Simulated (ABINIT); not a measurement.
An input for ABINIT 10.8.3 (CsI (Pm-3m)):

```
acell 3*1.0 Angstrom
rprim 
  4.566700000000 0.000000000000 0.000000000000
  0.000000000000 4.566700000000 0.000000000000
  0.000000000000 0.000000000000 4.566700000000
ntypat 2
znucl 55 53
natom 2
typat 1 2
xred 
  0.000000000000 0.000000000000 0.000000000000
  0.500000000000 0.500000000000 0.500000000000
pp_dirpath "pseudos"
pseudos "Cs.upf, I.upf"
ecut 31
ngkpt 2 2 2
nshiftk 1
shiftk 0 0 0
kptopt 1
chksymbreak 0
istwfk *1
occopt 1
irdwfk 1
optdriver 4
nband 71
gwcalctyp 10
ecutsigx 31
symsigma 1
nkptgw 4
kptgw 
  0.0000000000 0.0000000000 0.0000000000
  0.5000000000 0.0000000000 0.0000000000
  0.5000000000 0.5000000000 0.0000000000
  0.5000000000 0.5000000000 0.5000000000
bdgw 
  1 14
  1 14
  1 14
  1 14
ecuteps 3.9
irdscr 1
ppmodel 1
irdqps 1
indata_prefix "in"
outdata_prefix "out"
tmpdata_prefix "tmp"
```

```sh
OMP_NUM_THREADS=1 mpirun -n 4 abinit run.abi > log
```

Question: Estimate wall time and host memory on 4 MPI ranks of Intel Xeon Platinum 8375C at 2.90GHz (Ice Lake), shared host.

It took 19 s; on shared hardware allow 9.4 s to 38 s. Peak host memory was 0.81 GiB.

[Paths, hosts, dates, memory and timing lines, banners, echoed tables and standing remarks are left out of the program output.]

[Logs are printed without paths, hosts, clocks, repeated set-up lines and the standing remarks that a program may print on its own settings, such as how far it seeks lower states.]

[Runs of the session that timed out or met a known fault of the program may be left out.]

[Hosts, paths, dates, database ids (printed as entryN), source tags and the programs' standing remarks are cut or masked in the printed files.]

[G0W0 gaps are taken among the corrected bands and points alone; a level outside them can change the order at an edge.]

[Where the unnamed code stands beside ABINIT at settings called matched, ABINIT's density can come from a denser mesh and the files from another edition; pairs whose starting gaps differed by over 0.03 eV were left out, so agreement reads better than it is.]
